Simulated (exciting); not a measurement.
# HfPbO3: the O K edge from the Bethe–Salpeter equation, part 2 of 3

Wanted: the near-edge spectrum and the bound core excitons at the O K edge of HfPbO3.

exciting sodium; X-ray absorption, core-level Bethe-Salpeter equation, exchange and statically screened direct term, Tamm-Dancoff, all-electron LAPW+lo LDA.

So far. Step 3 (A richer basis for the empty states): Against the first ground state the total energy moves by -7 meV an atom and the gap by 0.00 eV.

## (4) Screening, kernels and BSE for O atom 3

The absorber has 2 Hf at 2.08 Å (linear, site symmetry 4/mmm).

input.xml reads:

```
<input>
  <title>HfPbO3</title>
  <structure speciespath="." autormt="false" epslat="1.0e-5">
    <crystal>
      <basevect>7.8527210046 0.0000000000 0.0000000000</basevect>
      <basevect>0.0000000000 7.8527210046 0.0000000000</basevect>
      <basevect>0.0000000000 0.0000000000 7.8527210046</basevect>
    </crystal>
    <species speciesfile="Pb.xml" rmt="2.300">
      <atom coord="0.0000000000 0.0000000000 0.0000000000"/>
    </species>
    <species speciesfile="Hf.xml" rmt="2.208">
      <atom coord="0.5000000000 0.5000000000 0.5000000000"/>
    </species>
    <species speciesfile="O.xml" rmt="1.601">
      <atom coord="0.5000000000 0.5000000000 0.0000000000"/>
      <atom coord="0.5000000000 0.0000000000 0.5000000000"/>
      <atom coord="0.0000000000 0.5000000000 0.5000000000"/>
    </species>
  </structure>
  <groundstate do="skip" xctype="LDA_PW" ngridk="4 4 4" rgkmax="7" gmaxvr="14" nempty="8" swidth="0.001" maxscl="100" epsengy="1e-5"/>
  <xs xstype="BSE" ngridk="4 4 4" ngridq="4 4 4" vkloff="0.097 0.273 0.493" rgkmax="7" nempty="35" gqmax="3" lmaxapwwf="5" lmaxemat="2" broad="0.01654" tevout="true">
    <energywindow intv="18.014 19.631" points="439"/>
    <screening screentype="full" nempty="57"/>
    <BSE xas="true" xasspecies="3" xasatom="1" xasedge="K" bsetype="singlet" nstlxas="1 31"/>
    <qpointset>
      <qpoint>0 0 0</qpoint>
    </qpointset>
    <plan>
      <doonly task="xsgeneigvec"/>
      <doonly task="writepmatxs"/>
      <doonly task="scrgeneigvec"/>
      <doonly task="scrwritepmat"/>
      <doonly task="screen"/>
      <doonly task="scrcoulint"/>
      <doonly task="exccoulint"/>
    </plan>
  </xs>
</input>
```

input.xml for the last start (plan only) reads:

```
  <plan>
    <doonly task="bse"/>
  </plan>
```

Started as:

```
> OMP_NUM_THREADS=1 mpirun -n 2 exciting
> OMP_NUM_THREADS=2 exciting
```

Numbers of over 12 decimals in the logs are rounded to 6 here.

Log:

```text
| EXCITING SODIUM started for task xsgeneigvec ( 301)                          =
One-shot GS runs for BSE calculations
One-shot GS runs for k+qmt/2 grids
Info(xsgeneigvec): Generating eigenvectors for Q-point      1
Info(xsgeneigvec): Generation of eigenvectors finished
| EXCITING SODIUM started for task writepmatxs ( 320)                          =
Info(writepmatxs): Momentum matrix elements finished
| EXCITING SODIUM started for task scrgeneigvec ( 401)                         =
One-shot GS runs for BSE calculations
One-shot GS runs for k+qmt/2 grids
Info(xsgeneigvec): Generating eigenvectors for Q-point      1
Using screening GS parameters.
Info(xsgeneigvec): Generation of eigenvectors finished
| EXCITING SODIUM started for task scrwritepmat ( 420)                         =
Info(writepmatxs): Momentum matrix elements finished
Info(scrwritepmat): Momentum matrix elements for screening finished
| EXCITING SODIUM started for task screen ( 430)                               =
Info(screenlauncher): Calculating screening for unshifted q-grid.
Info(screenlauncher): Number of q points:      10
Info(screenlauncher): lowest (partially)  unoccupied state:     30
Info(screenlauncher): highest (partially) occupied state  :     29
Info(screenlauncher): number of occupied states considered:   29
Info(screenlauncher): number of unoccupied states considered:   58
Info(screenlauncher): Starting loop over q-points
Info(screenlauncher): Screening for unshifted q-grid finished
Info(screenlauncher): Screening finished
| EXCITING SODIUM started for task scrcoulint ( 440)                           =
Info(scrcoulintlauncher): Setting up screened Coulomb interaction matrix W.
Info(scrcoulintlauncher): Using momentum transfer vectors from list :   1 to  1
Info(scrcoulintlauncher): Calculating screened Coulomb interaction matrix W
Info(scrcoulintlauncher): Momentum transfer list index: iqmt=  1
Info(scrcoulintlauncher): Momentum transfer: vqmtl=   0.000   0.000   0.000
Info(scrcoulintlauncher): Calculating RR block of W
Info(scrcoulint): Inspecting occupations...
Info(setranges_modxs): Number of non-reduced k-points:       64
Info(setranges_modxs): Number of states considered:       65
Info(setranges_modxs): Number of (partially) occupied states:        2
Info(setranges_modxs): Highest (partially) occupied states:       29
Info(setranges_modxs): Number of (partially) unoccupied states:       36
Info(setranges_modxs): Lowest (partially) unoccupied states:       30
Info(scrcoulint): Selecting transitions...
Info(select_transitions): Inspecting transitions in the  band interval:
  lowest occupied state:   1
  highest occupied state:   2
  lowest unoccupied state:  30
  highest unoccupied state:  60
  Opening gap with a scissor of:      0.000/H      0.000/eV
Info(select_transitions): Number of participating transitions:    3968
Info(scrcoulint): Size of file SCCLI will be about     0.119143 GB
Info(scrcoulint): Using q-grid
Info(scrcoulint): Number of reduced q-points:     10
Info(scrcoulint): Number of non-reduced q-points:     64
Info(scrcoulint): Calculating W(G1,G2,qr) fourier coefficients
Info(scrcoulint): Calculating W matrix elements
Info(scrcoulintlauncher): Screened coulomb interaction finished for iqmt=   1
| EXCITING SODIUM started for task exccoulint ( 441)                           =
Info(exccoulintlauncher): Setting up exchange interaction matrix V.
Info(exccoulintlauncher): Using momentum transfer vectors from list :   1 to  1
Info(exccoulintlauncher):Calculating exchange interaction matrix V
Info(exccoulintlauncher): Momentum transfer list index: iqmt=  1
Info(exccoulintlauncher): Momentum transfer: vqmtl=   0.000   0.000   0.000
Info(exccoulintlauncher): Calculating RR block of V
Info(exccoulint): Inspecting occupations...
Info(setranges_modxs): Number of non-reduced k-points:       64
Info(setranges_modxs): Number of states considered:       65
Info(setranges_modxs): Number of (partially) occupied states:        2
Info(setranges_modxs): Highest (partially) occupied states:       29
Info(setranges_modxs): Number of (partially) unoccupied states:       36
Info(setranges_modxs): Lowest (partially) unoccupied states:       30
Info(exccoulint): Selecting transitions...
Info(select_transitions): Inspecting transitions in the  band interval:
  lowest occupied state:   1
  highest occupied state:   2
  lowest unoccupied state:  30
  highest unoccupied state:  60
  Opening gap with a scissor of:      0.000/H      0.000/eV
Info(select_transitions): Number of participating transitions:    3968
Info(exccoulint): Size of file EXCLI will be about     0.119143 GB
Info(exccoulint): Generating plane wave matrix elements for momentum transfer iqmt=   1
  Timing (in seconds)	   :    1759.538
Info(exccoulint): Generating V matrix elements
Info(exccoulint): Zeroing Coulomb potential at G+qmt index:  1
Info(exccoulintlauncher): Exchange interaction finished for iqmt=   1
| EXCITING SODIUM started for task bse ( 445)                                  =
Info(bselauncher): Init time:    4.468118
Info(bselauncher): Setting up and diagonalizing BSE Hamiltonian.
Info(bselauncher): Using momentum transfer vectors from list :   1 to  1
Info(bselauncher): Distributing qmt-points over   1 processes.
Info(bselauncher): BSE type: singlet
Info(bselauncher): Momentum transfer list index: iqmt=  1
Info(bselauncher): Momentum transfer: vqmtl=   0.000   0.000   0.000
Info(bse): Inspecting occupations...
Info(setranges_modxs): Number of non-reduced k-points:       64
Info(setranges_modxs): Number of states considered:       65
Info(setranges_modxs): Number of (partially) occupied states:        2
Info(setranges_modxs): Highest (partially) occupied states:       29
Info(setranges_modxs): Number of (partially) unoccupied states:       36
Info(setranges_modxs): Lowest (partially) unoccupied states:       30
Info(select_transitions): Inspecting transitions in the  band interval:
  lowest occupied state:   1
  highest occupied state:   2
  lowest unoccupied state:  30
  highest unoccupied state:  60
  Opening gap with a scissor of:      0.000/H      0.000/eV
Info(select_transitions): Number of participating transitions:    3968
Info(bse): Selecting transitions...
Info(bse):bsegap (eV):   502.607882
Info(bse): Assembling BSE matrix
  RR/RA blocks of global BSE-Hamiltonian:
  Size of the Hamiltonian:    3968
  Number of k-points:      64
  Distributing matrix to   1 processes
  Local matrix shape   3968 x  3968
Info(bse): max local RAM needed for BSE matrices ~     0.234619 GB
Info(setup_bse_block): Setting up RR part of hamiltonian
Info(setup_bse_block): Singlet spin state
Info(bse): Diagonalizing RR Hamiltonian (TDA)
Info(bse): Invoking Lapack routine ZHEEVR
      3968 eigen solutions found in the interval:
         i1=       1 i2=    3968
Info(bse): Writing excition energies and oscillator strengths to text file.
Info(makespectrum_dist): Making spectrum using formula for coupling with time reversed AR basis.
Info(makespectrum_dist): Using formalism for vanishing momentum transfer.
Info(writederived): Writing quantities derived from the macroscopic dielectric function.
Info(bselauncher): Spectrum finished for iqmt=  1
Info(bselauncher): All done for BSE type singlet
```

The job ended after 83 min (2 MPI ranks of Intel Xeon at 2.50GHz (Skylake/Cascade Lake), shared host).

Wall time by task: xsgeneigvec 1.7 min, writepmatxs 59 s, scrgeneigvec 70 s, scrwritepmat 29 s, screen 17 min, scrcoulint 30 min, exccoulint 30 min, bse 2 min.

The O K spectrum of O atom 3 (energy from the Kohn–Sham onset, core level to the lowest empty state found on the meshes used, 502.18 eV; the ground-state mesh sets it, and the shifted mesh has its lowest transition 0.43 eV above it; Im ε scaled to the maximum of the singlet run; cut below the end of the band set):

```tsv
E (eV)	Im ε
-3.5	0.02
-3.0	0.03
-2.5	0.03
-2.0	0.05
-1.5	0.06
-1.0	0.10
-0.5	0.18
0.0	0.41
0.5	0.87
1.0	1.00
1.5	0.84
2.0	0.54
2.5	0.40
3.0	0.35
3.5	0.28
4.0	0.19
4.5	0.15
5.0	0.13
5.5	0.17
6.0	0.32
6.5	0.38
7.0	0.37
7.5	0.39
8.0	0.57
8.5	0.76
9.0	0.56
9.5	0.40
10.0	0.36
10.5	0.35
11.0	0.30
11.5	0.25
12.0	0.20
12.5	0.17
13.0	0.16
13.5	0.18
14.0	0.19
14.5	0.23
15.0	0.30
15.5	0.33
16.0	0.29
16.5	0.23
17.0	0.18
17.5	0.15
18.0	0.15
18.5	0.13
19.0	0.11
19.5	0.10
20.0	0.07
20.5	0.06
21.0	0.07
```

Maxima (height): 1.0 eV (1.00), 6.8 eV (0.40), 8.6 eV (0.77) and 15.4 eV (0.34).

The Hamiltonian has 3968 rows. The lowest groups of eigenvalues and the brightest ones, on the scale above (the program counts from the shifted mesh's onset, 0.43 eV higher). Core spinors bring spin-forbidden partners, so dark means forbidden by spin or by symmetry, and the shifted mesh splits states that symmetry would keep together:

```tsv
energy (eV)	states within 10 meV	relative strength
-0.009	2	0.038
0.111	2	0.0033
0.146	2	0.0082
0.206	2	0.0091
0.281	2	0.031
0.348	2	0.30
0.518	3	1.00
0.736	3	0.39
1.287	1	0.67
6.113	1	0.71
6.751	1	0.68
8.527	2	0.42
8.694	3	0.53
```

## (5) Independent particles

input.xml, as its differences from that of step 4:

```diff
@@ -24,3 +24,3 @@
     <screening screentype="full" nempty="57"/>
-    <BSE xas="true" xasspecies="3" xasatom="1" xasedge="K" bsetype="singlet" nstlxas="1 31"/>
+    <BSE xas="true" xasspecies="3" xasatom="1" xasedge="K" bsetype="IP" nstlxas="1 31"/>
     <qpointset>
@@ -29,9 +29,3 @@
     <plan>
-      <doonly task="xsgeneigvec"/>
-      <doonly task="writepmatxs"/>
-      <doonly task="scrgeneigvec"/>
-      <doonly task="scrwritepmat"/>
-      <doonly task="screen"/>
-      <doonly task="scrcoulint"/>
-      <doonly task="exccoulint"/>
+      <doonly task="bse"/>
     </plan>
```

Started as:

```
> OMP_NUM_THREADS=2 exciting
```

Log:

```text
| EXCITING SODIUM started for task bse ( 445)                                  =
Info(bselauncher): Init time:    5.091431
Info(bselauncher): Setting up and diagonalizing BSE Hamiltonian.
Info(bselauncher): Using momentum transfer vectors from list :   1 to  1
Info(bselauncher): Distributing qmt-points over   1 processes.
Info(bselauncher): BSE type: IP
Info(bselauncher): Momentum transfer list index: iqmt=  1
Info(bselauncher): Momentum transfer: vqmtl=   0.000   0.000   0.000
Info(bse): Inspecting occupations...
Info(setranges_modxs): Number of non-reduced k-points:       64
[...]
highest unoccupied state:  60
  Opening gap with a scissor of:      0.000/H      0.000/eV
Info(select_transitions): Number of participating transitions:    3968
Info(bse): Selecting transitions...
Info(bse):bsegap (eV):   502.607882
Info(bse): IP requested, nothing much to do
Info(bse): Writing excition energies and oscillator strengths to text file.
Info(makespectrum_dist): Making spectrum using formula for coupling with time reversed AR basis.
Info(makespectrum_dist): Using formalism for vanishing momentum transfer.
Info(writederived): Writing quantities derived from the macroscopic dielectric function.
Info(bselauncher): Spectrum finished for iqmt=  1
Info(bselauncher): All done for BSE type IP
```

It took 7.5 s on 2 threads.

Maxima (height): 2.8 eV (0.65), 10.4 eV (0.75) and 16.8 eV (0.44). The spectrum differs from the singlet run by 75 % r.m.s. Moving the earlier curve by +1.9 eV leaves 30 %. The highest maximum lies at 10.4 eV (0.75), against 1.0 eV (1.00).

## (6) Exchange alone

input.xml, as its differences from that of step 5:

```diff
@@ -24,3 +24,3 @@
     <screening screentype="full" nempty="57"/>
-    <BSE xas="true" xasspecies="3" xasatom="1" xasedge="K" bsetype="IP" nstlxas="1 31"/>
+    <BSE xas="true" xasspecies="3" xasatom="1" xasedge="K" bsetype="RPA" nstlxas="1 31"/>
     <qpointset>
```

Started as:

```
> OMP_NUM_THREADS=2 exciting
```

Log:

```text
| EXCITING SODIUM started for task bse ( 445)                                  =
Info(bselauncher): Init time:    4.658995
Info(bselauncher): Setting up and diagonalizing BSE Hamiltonian.
Info(bselauncher): Using momentum transfer vectors from list :   1 to  1
Info(bselauncher): Distributing qmt-points over   1 processes.
Info(bselauncher): BSE type: RPA
Info(bselauncher): Momentum transfer list index: iqmt=  1
Info(bselauncher): Momentum transfer: vqmtl=   0.000   0.000   0.000
Info(bse): Inspecting occupations...
Info(setranges_modxs): Number of non-reduced k-points:       64
[...]
Info(setup_bse_block): Setting up RR part of hamiltonian
Info(setup_bse_block): Using RPA approximation
Info(bse): Diagonalizing RR Hamiltonian (TDA)
Info(bse): Invoking Lapack routine ZHEEVR
      3968 eigen solutions found in the interval:
         i1=       1 i2=    3968
Info(bse): Writing excition energies and oscillator strengths to text file.
Info(makespectrum_dist): Making spectrum using formula for coupling with time reversed AR basis.
Info(makespectrum_dist): Using formalism for vanishing momentum transfer.
Info(writederived): Writing quantities derived from the macroscopic dielectric function.
Info(bselauncher): Spectrum finished for iqmt=  1
Info(bselauncher): All done for BSE type RPA
```

It took 2 min on 2 threads.

Maxima (height): 2.8 eV (0.63), 10.5 eV (0.73) and 16.8 eV (0.45). Against the independent-particle run the r.m.s. difference is 5 %.

## (7) Direct term alone

input.xml, as its differences from that of step 6:

```diff
@@ -24,3 +24,3 @@
     <screening screentype="full" nempty="57"/>
-    <BSE xas="true" xasspecies="3" xasatom="1" xasedge="K" bsetype="RPA" nstlxas="1 31"/>
+    <BSE xas="true" xasspecies="3" xasatom="1" xasedge="K" bsetype="triplet" nstlxas="1 31"/>
     <qpointset>
```

Started as:

```
> OMP_NUM_THREADS=2 exciting
```

Log:

```text
| EXCITING SODIUM started for task bse ( 445)                                  =
Info(bselauncher): Init time:    4.832020
Info(bselauncher): Setting up and diagonalizing BSE Hamiltonian.
Info(bselauncher): Using momentum transfer vectors from list :   1 to  1
Info(bselauncher): Distributing qmt-points over   1 processes.
Info(bselauncher): BSE type: triplet
Info(bselauncher): Momentum transfer list index: iqmt=  1
Info(bselauncher): Momentum transfer: vqmtl=   0.000   0.000   0.000
Info(bse): Inspecting occupations...
[...]
Info(setup_bse_block): Setting up RR part of hamiltonian
Info(setup_bse_block): Triplet spin state
Info(bse): Diagonalizing RR Hamiltonian (TDA)
Info(bse): Invoking Lapack routine ZHEEVR
      3968 eigen solutions found in the interval:
         i1=       1 i2=    3968
Info(bse): Writing excition energies and oscillator strengths to text file.
Info(makespectrum_dist): Making spectrum using formula for coupling with time reversed AR basis.
Info(makespectrum_dist): Using formalism for vanishing momentum transfer.
Info(writederived): Writing quantities derived from the macroscopic dielectric function.
Info(bselauncher): Spectrum finished for iqmt=  1
Info(bselauncher): All done for BSE type triplet
```

Wall time 2 min (2 threads).

Maxima (height): 0.7 eV (1.04), 6.7 eV (0.42), 8.5 eV (0.74) and 15.4 eV (0.33). The spectrum differs from the singlet run by 7 % r.m.s. The highest maximum lies at 0.7 eV (1.04), against 1.0 eV (1.00).

(Part 2 of 3 ends here.)

[Banner, clock and machine lines of the logs are left out without a mark of their own.]

[Logs are printed without paths, hosts, clocks, repeated set-up lines and the standing remarks that a program may print on its own settings, such as how far it seeks lower states.]

[Hosts, paths, dates, database ids (printed as entryN), source tags and the programs' standing remarks are cut or masked in the printed files.]
